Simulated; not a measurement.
## AlCu (Pm-3m): a soft mode frozen in

Aim: this structure of AlCu (Pm-3m) is to be tested for unstable modes, and one is followed downhill.

Main program and level: unnamed code; DFT PBEsol, scalar-relativistic, plane waves, PAW.

This is a report of a sequence of runs, with most program output left out.

### 1. The structure

The structure is cubic, space group Pm-3m (No. 221). The conventional cell has a = 2.955 Å, b = 2.955 Å, c = 2.955 Å, α = 90.00°, β = 90.00°, γ = 90.00°. Nearest to Al lie 8 Cu at 2.56 Å. Nearest to Cu lie 8 Al at 2.56 Å. Farther neighbours are not listed.

### 2. The dispersion

The cell comes from relaxations at this level that are not shown. Stability and thermal properties need the whole zone. Linear response on a 4×4×4 q mesh gives force constants as far as a supercell of that size would.

Input file input.yaml:

```yaml
crystal:
  lattice:
    - [2.9551046821, 0.0, 0.0]
    - [0.0, 2.9551046821, 0.0]
    - [0.0, 0.0, 2.9551046821]
  atoms:
    - { symbol: Al, position: [0.0, 0.0, 0.0] }
    - { symbol: Cu, position: [0.5, 0.5, 0.5] }
kpoints:
  mp_grid: { grid: [12, 12, 12] }
hamiltonian:
  xc: pbesol
scf:
  occupations: { method: methfessel_paxton, width: 0.15 }
output:
  eigenvalues: true
phonons:
  method: dfpt
  qmesh: [4, 4, 4]
  temperatures: { t_max: 1000, t_step: 50 }
  qpath:
    path:
      - [[0.0, 0.0, 0.0], [0.0, 0.5, 0.0], [0.5, 0.5, 0.0], [0.0, 0.0, 0.0], [0.5, 0.5, 0.5], [0.0, 0.5, 0.0]]
      - [[0.5, 0.5, 0.5], [0.5, 0.5, 0.0]]
    npoints: 10
```

Command:

```console
dft run input.yaml --threads 4 --pin off --max-ram 7168MiB --backend cpu --events-out ev --progress --plain --runs-dir out
```

Run time: 4.5 min. Hardware: 4 threads of Intel Xeon 6975P-C (Granite Rapids), shared host; peak memory 1.3 GiB.

Numbers from this step:

```yaml
volume_per_atom: 12.90 Å³
gap_on_the_k_mesh: 0 eV
sum_rule_residual_before_enforcement: 9.37e-5 eV/Å²
lowest_frequency_on_the_path: -49.22 cm⁻¹
point_group: m-3m
highest_frequency_on_the_path_or_at_a_solved_wavevector: 329.8 cm⁻¹
highest_optical_mode_at_the_zone_centre_no_lo_to_term: 254.0 cm⁻¹
lowest_optical_zone_centre_mode: 254.0 cm⁻¹
lowest_mode_on_the_q_mesh_acoustic_modes_at_gamma_apart: -49.22 cm⁻¹
```

Frequencies (cm⁻¹) solved at each irreducible wavevector; negative means imaginary. Frequencies by wavevector, by row:

```
q in reciprocal lattice units  star  mode 1  mode 2  mode 3  mode 4  mode 5  mode 6
                        0 0 0     1       0       0       0     254     254     254
                     0 0 0.25     6    90.6    90.6   115.1   244.1   244.1   291.5
                     0 0 -0.5     3   129.5   129.5   155.7   230.7   230.7   329.8
                  0 0.25 0.25    12    29.1   124.7   151.5   241.4   282.7   292.2
                  0 0.25 -0.5    12    98.9   114.4   146.7   235.4   289.2   319.9
                  0 -0.5 -0.5     3   -49.2   -49.2   149.1   236.8   324.9   324.9
               0.25 0.25 0.25     8    81.6    81.6   142.3   277.4   277.4     289
               0.25 0.25 -0.5    12    88.3   110.1   125.9   257.4     291   315.4
               0.25 -0.5 -0.5     6      65      65   140.7   266.7   305.5   305.5
               -0.5 -0.5 -0.5     1   121.5   121.5   121.5   284.4   284.4   284.4
```

Interpolated from a 4×4×4 q mesh. Phonon branches along the path, in cm⁻¹:

```
    point  branch 1  branch 2  branch 3  branch 4  branch 5  branch 6
        Γ         0         0         0       254       254       254
  halfway        91        91       115       244       244       292
        X       130       130       156       231       231       330
  halfway        99       114       147       235       289       320
        M       -49       -49       149       237       325       325
  halfway        29       125       152       241       283       292
        Γ         0         0         0       254       254       254
  halfway        82        82       142       277       277       289
        R       122       122       122       284       284       284
  halfway        88       110       126       257       291       315
        X       130       130       156       231       231       330
jump to R       122       122       122       284       284       284
  halfway        65        65       141       267       306       306
        M       -49       -49       149       237       325       325
```

Symmetry leaves 10 wavevectors to solve. The lowest mode among them, the acoustic zeros apart, lies at q = (0, -0.5, -0.5) and is imaginary, 49.2i cm⁻¹, so the energy falls along it.

### 3. The mode frozen in, largest atomic shift 0 Å

The mode followed lies at q = (0, -0.5, -0.5) with frequency 49.2i cm⁻¹ and is 2-fold degenerate, the softest among the wavevectors solved. At small amplitude the distorted cell has space group no. 10 by a symmetry search on the positions. The undistorted cell that holds it gives the zero of energy on the same k mesh.

System of this step: AlCu. Symmetry: Pm-3m, No. 221, cubic system. Conventional cell: a = 2.955 Å, b = 2.955 Å, c = 2.955 Å, α = 90.00°, β = 90.00°, γ = 90.00°. Nearest to Al lie 8 Cu at 2.56 Å. Nearest to Cu lie 8 Al at 2.56 Å. Farther neighbours are not listed.

Input file input.yaml:

```yaml
crystal:
  lattice:
    - [-2.9551046821, 0.0, 0.0]
    - [0.0, -2.9551046821, -2.9551046821]
    - [0.0, -2.9551046821, 2.9551046821]
  atoms:
    - { symbol: Al, position: [0.0, 0.5, 0.5] }
    - { symbol: Al, position: [0.0, 1.0, 0.0] }
    - { symbol: Cu, position: [0.5, 0.0, 0.5] }
    - { symbol: Cu, position: [0.5, 0.5, 0.0] }
kpoints:
  mp_grid: { grid: [14, 10, 10] }
hamiltonian:
  xc: pbesol
scf:
  occupations: { method: methfessel_paxton, width: 0.15 }
output:
  forces: true
  stress: true
  eigenvalues: true
```

Elapsed: 4.2 s, on 4 threads; peak memory 0.5 GiB.

This step gave:

```
pressure                         : 0.1487 GPa
energy from the undistorted cell : 0 meV/atom
```

The run ends at a pressure of 0.15 GPa.

### 4. The mode frozen in, largest atomic shift 0.14 Å

The atoms are moved along the unstable eigenvector, the largest shift by 0.14 Å, with the cell fixed.

input.yaml, the sections that differ from step 3:

```yaml
crystal:
  lattice:
    - [-2.9551046821, 0.0, 0.0]
    - [0.0, -2.9551046821, -2.9551046821]
    - [0.0, -2.9551046821, 2.9551046821]
  atoms:
    - { symbol: Al, position: [0.0, 0.5045324799, 0.52410354] }
    - { symbol: Al, position: [0.0, 0.9954675201, -0.02410354] }
    - { symbol: Cu, position: [0.5, 0.0061908398, 0.4670773706] }
    - { symbol: Cu, position: [0.5, 0.4938091602, 0.0329226294] }
# kpoints, hamiltonian, scf, output: as in step 3
```

Wall time 8.8 s (4 threads); peak memory 0.71 GiB; 30 s of CPU time.

Numbers from this step:

```yaml
pressure: 0.4278 GPa
energy_from_the_undistorted_cell: -2.841 meV/atom
```

The energy, extrapolated to zero smearing, is -2.84 meV/atom against the undistorted cell.

The run ends at a pressure of 0.43 GPa, with forces up to 0.037 eV/Å.

### 5. Energy along the mode, all amplitudes (two of the runs are shown above)

An imaginary frequency means negative curvature, so the energy should fall and then rise again as anharmonic terms take over.

This step gave:

* depth at the lowest point sampled: 2.841 meV/atom
* largest atomic shift at that point: 0.14 Å

The energy from the parent by largest atomic shift:

```
largest atomic shift (Å)  energy from the parent (meV/atom)
                   0.000                                  0
                   0.040                             -0.306
                   0.080                              -1.28
                   0.140                              -2.84
                   0.220                             -0.403
                   0.320                               21.7
```

Displacement at unit largest shift by atom:

```
atom  x (Å)  y (Å)  z (Å)  size
 Al1   0.00  -0.60   0.41  0.73
 Al2   0.00   0.60  -0.41  0.73
 Cu3   0.00   0.56  -0.83  1.00
 Cu4   0.00  -0.56   0.83  1.00
```

The lowest of the steps tried is at 0.14 Å, 2.84 meV/atom below the parent; the bottom of the well need not coincide with a step.

### 6. Relaxing from the distorted cell

Starting from the lowest point found, all atoms and the cell are let go, so that strain and other modes of the same symmetry can join in.

Changes to input.yaml since step 4:

```diff
@@ -20 +20,10 @@
   eigenvalues: true
+  write_density: true
+  write_potential: true
+  elf: true
+  volumetric_format: npy
+relax:
+  adjacent_minimum: "off"
+  f_tol: 0.002
+  max_steps: 120
+  cell: { stress_tol: 0.03 }
```

Run time: 1.9 min. Hardware: 4 threads; peak memory 0.75 GiB; 6.9 min of CPU time.

Step by step:

```
step  energy less that of the first step (eV)  largest force component (eV/Å)  pressure (GPa)  volume (Å³)
   1                                   0.0000                          0.0336            0.43        51.61
   2                                  -0.0134                          0.0578            0.15        51.70
   3                                  -0.0683                          0.1252           -0.43        51.94
   4                                  -0.1222                          0.0676            1.56        51.18
   5                                  -0.1159                          0.2020            0.78        51.51
   6                                  -0.1352                          0.0079           -0.26        51.86
   7                                  -0.1356                          0.0007            0.06        51.73
   8                                  -0.1356                          0.0004            0.00        51.75
  9*                                  -0.1371                          0.0002            0.07        51.75
  10                                  -0.1371                          0.0001            0.01        51.77
 11*                                  -0.1371                          0.0001            0.01        51.77
```

Relaxation steps marked * repeat the geometry before them on a plane-wave basis chosen anew for their cell, so energy and pressure can jump there. Relaxation step 5 was tried and not accepted.

Forces are held to the 4 operations that the run works with; a distortion that breaks them can't arise in this run.

```
     cell as run  before  after  change
           a (Å)   2.955  2.729  -7.7 %
           b (Å)   4.179  4.266  +2.1 %
           c (Å)   4.179  4.448  +6.4 %
volume (Å³/atom)   12.90  12.94  +0.3 %
```

The atoms that moved most (Å, as changes of fractional coordinates times the final cell):

```
atom     dx      dy      dz  length
 Cu4  0.000  -0.123   0.085   0.149
 Cu3  0.000   0.123  -0.085   0.149
 Al2  0.000   0.077  -0.104   0.129
 Al1  0.000  -0.077   0.104   0.129
```

Final coordinates:

```cif
data_structure
_symmetry_space_group_name_H-M 'P 1'
_symmetry_Int_Tables_number 1
_cell_length_a 2.7285
_cell_length_b 4.2657
_cell_length_c 4.4483
_cell_angle_alpha 90.000
_cell_angle_beta 90.000
_cell_angle_gamma 90.000
_cell_volume 51.77
loop_
_atom_site_label
_atom_site_type_symbol
_atom_site_fract_x
_atom_site_fract_y
_atom_site_fract_z
_atom_site_occupancy
Al1 Al 0.00000 0.50000 0.55278 1
Al2 Al 0.00000 0.00000 0.94722 1
Cu3 Cu 0.50000 0.00000 0.43405 1
Cu4 Cu 0.50000 0.50000 0.06595 1
```

Numbers from this step:

- pressure: 0.005369 GPa
- volume per atom: 12.94 Å³

ELF in the ac plane at fractional y = 0.000, with atoms of Al and Cu within 0.2 Å of it. It is the smooth field of the valence electrons, not physical close to the nuclei.

Ten even steps from '_' (0.01) to '@' (0.93):
```
....____==**********==____..
..______--++******++--______
______..==++++++++++==..____
____..--++++++++++++++--..__
----==++++++======++++++==--
********++====--====++******
******++==--::::::--==++****
****++--::::::..::::::--++**
++==--::....::::::....::--==
==--::....::::::::::....::--
--::....::--==++==--::....::
--::....::==%%@@%%==::....::
::::....::++@@@@@@++::....::
::::....::==%%@@%%==::....::
--::::..::--==++==--::..::::
----::::::::::::::::::::::--
------::::..........::::----
======--::::......::::--====
==++++++==----::----==++++++
--==++****++++==++++****++==
__..--++**************++--..
______--****##**##****--____
..____..++**######**++..____
```
Columns run along a (2.7 Å), rows up along c (4.4 Å). Atoms in or near the plane, at fractional coordinates: Al at (0.00, 0.95), Cu at (0.50, 0.43).

Electrostatic potential energy in the ac plane at fractional y = 0.000, with atoms of Al and Cu within 0.2 Å of it. With pseudopotentials it is smooth inside the atoms' cores, unlike the true potential.

Ten even steps from '_' (-42 eV) to '@' (13 eV):
```
@@@@%%****%%@@@@@@%%****%%@@
@@%%##****%%@@@@@@%%****##%%
%%####**##%%@@@@@@%%##**####
********%%@@@@@@@@@@%%******
****####%%@@@@@@@@@@%%####**
##%%%%@@@@@@@@@@@@@@@@@@%%%%
@@@@@@@@@@@@@@@@@@@@@@@@@@@@
@@@@@@@@@@@@%%%%%%@@@@@@@@@@
@@@@@@@@%%##**++**##%%@@@@@@
@@@@@@%%**==::::::==**%%@@@@
@@@@@@##==..______..==##@@@@
@@@@@@**::__________::**@@@@
@@@@%%++::__________::++%%@@
@@@@@@**::__________::**@@@@
@@@@@@##==..______..==##@@@@
@@@@@@%%**==::..::==**%%@@@@
@@@@@@@@%%##**++**##%%@@@@@@
@@@@@@@@@@@@%%%%%%@@@@@@@@@@
%%%%%%@@@@@@@@@@@@@@@@@@%%%%
######%%@@@@@@@@@@@@@@%%####
******##%%@@@@@@@@@@%%##****
####****##%%@@@@@@%%##****##
%%%%##**##%%@@@@@@%%##**##%%
```
Columns run along a (2.7 Å; values clipped at the 3rd and 97th percentile), rows up along c (4.4 Å). Atoms in or near the plane, at fractional coordinates: Al at (0.00, 0.95), Cu at (0.50, 0.43).

Valence density in the ac plane at fractional y = 0.000, with atoms of Al and Cu within 0.2 Å of it. It is the smooth field of the valence electrons, not physical close to the nuclei.

Ten steps, logarithmic in the rise over the least value, from '0' (0 e/Å³) to '9' (70 e/Å³):
```
00000000000000
00000000000000
00000000000000
00000000000000
00000000000000
00000000000000
00000000000000
00000000000000
00000112110000
00001234321000
00012467642100
00013689863100
00024799974200
00013689863100
00012467642100
00001234321000
00000112110000
00000001000000
00000000000000
00000000000000
00000000000000
00000000000000
00000000000000
```
Columns run along a (2.7 Å), rows up along c (4.4 Å). Atoms in or near the plane, at fractional coordinates: Al at (0.00, 0.95), Cu at (0.50, 0.43).

The distorted start has space group P2/m; the relaxation ends in Pmma.

### 7. Modes of the new phase, k-mesh 14×10×10

A relaxed structure may still be a saddle point, so its zone-centre modes are computed. No field response is asked, since the mesh shows no gap.

input.yaml, the sections that differ from step 6:

```yaml
crystal:
  lattice:
    - [-2.7285024118, 0.0, 0.0]
    - [0.0, -3.0162778987, -3.0162824697]
    - [0.0, -3.145449725, 3.145454296]
  atoms:
    - { symbol: Al, position: [0.0, 0.4999990128, 0.5527788562] }
    - { symbol: Al, position: [0.0, 1.0000009872, -0.0527788562] }
    - { symbol: Cu, position: [0.5, -5.463e-07, 0.4340494536] }
    - { symbol: Cu, position: [0.5, 0.5000005463, 0.0659505464] }
output:
  eigenvalues: true
phonons:
  method: dfpt
# kpoints, hamiltonian, scf: as in step 6
# relax: removed
```

Run time: 76 s. Hardware: 4 threads; peak memory 2 GiB; 4.5 min of CPU time.

This step gave:

```yaml
sum_rule_residual_before_enforcement: 6.82e-5 eV/Å²
point_group: mmm
highest_optical_mode_at_the_zone_centre_no_lo_to_term: 326.6 cm⁻¹
lowest_optical_zone_centre_mode: 112.0 cm⁻¹
```

Patterns of degenerate modes are one choice out of their space. The modes at Γ (shares of kinetic energy by element, %):

```
mode  frequency (cm⁻¹)  symmetry  Al %  Cu %
   1               0.0  acoustic    30    70
   2               0.0  acoustic    30    70
   3               0.0  acoustic    30    70
   4             112.0       B2g    17    83
   5             125.6        Ag    13    87
   6             134.2       B3g     0   100
   7             198.3       B3g   100     0
   8             222.3       B2u    70    30
   9             241.7       B3u    70    30
  10             252.7       B1u    70    30
  11             314.2        Ag    87    13
  12             326.6       B2g    83    17
```

Displacements in mode 4 (112.0 cm⁻¹), the largest set to 1:
```
Al1  0.00  0.68  0.68
Al2  0.00 -0.68 -0.68
Cu3  0.00  1.00  1.00
Cu4  0.00 -1.00 -1.00
```

Displacements in mode 6 (134.2 cm⁻¹), the largest set to 1:
```
Al1 -0.04  0.00  0.00
Al2  0.04  0.00  0.00
Cu3 -1.00  0.00  0.00
Cu4  1.00  0.00  0.00
```

Before it was imposed, the acoustic sum rule was missed by 6.8e-5 eV/Å². Small misses are needed for a sound result but don't prove that mesh and cutoff are converged. The lowest optical mode is real, 112 cm⁻¹.

### 8. The phases reached

The phases reached along the modes that were followed are set side by side.

Energies are those of the first relaxation, on the mesh of the frozen mode; space group, volume and gap are those of the last relaxation. Phases, by row:

```
               mode frozen in  space group  energy from parent (meV/atom)  volume (Å³/atom)  gap on mesh (eV)  lowest zone-centre optical mode (cm⁻¹)  largest shift (Å)
                       parent        Pm-3m                              0              12.9                 0                                       –                  –
q = (0, -0.5, -0.5), 49i cm⁻¹         Pmma                         -37.23             12.94                 0                                   112.1              0.293
q = (0, -0.5, -0.5), 49i cm⁻¹         Cmmm                         -27.83             13.05                 0                                   -59.2              0.235
q = (0, -0.5, -0.5), 49i cm⁻¹         Pmma                         -37.23             12.94                 0                                     112              0.293
```

### 9. What came out

| Property | Result |
| --- | --- |
| unstable mode of the parent | q = (0, -0.5, -0.5), 49i cm⁻¹ |
| depth at the lowest point sampled | 2.84 meV/atom |
| largest atomic shift at that point | 0.14 Å |
| space group reached (within 0.01 Å) | Pmma |
| energy gained over the parent (first relaxation, on the mesh of the frozen mode) | 37.2 meV/atom |
| volume per atom, phase reached | 12.9 Å³ |
| lowest optical zone-centre mode, phase reached | 112 cm⁻¹ |
| highest optical mode at the zone centre (no LO-TO term), phase reached | 327 cm⁻¹ |

**Reading.** Along this mode the structure falls into Pmma, 37.2 meV/atom below the parent. At the parent's cell the well is 2.841 meV/atom deep on the steps tried, with its lowest point at a shift of 0.14 Å. Relaxing atoms and cell changes the gain by +34.39 meV/atom against the lowest step (energies at zero smearing). Most of the total comes from this relaxation. The new phase has no imaginary mode at the zone centre of its cell; other wavevectors were not checked. Of the 3 patterns followed to their end from this parent, this one reaches the lowest energy. Each path keeps the symmetry of its pattern, so a lower phase may lie along a pattern not tried. With no gap, or one that is small against the smearing, the frequencies hang on the k mesh and the smearing, most of all near Kohn anomalies. A phonon run warned that its eigensolver left some bands unconverged in a pass.

[Logs are printed without paths, hosts, clocks, repeated set-up lines and the standing remarks that a program may print on its own settings, such as how far it seeks lower states.]

[Hosts, paths, dates, database ids (printed as entryN), source tags and the programs' standing remarks are cut or masked in the printed files.]
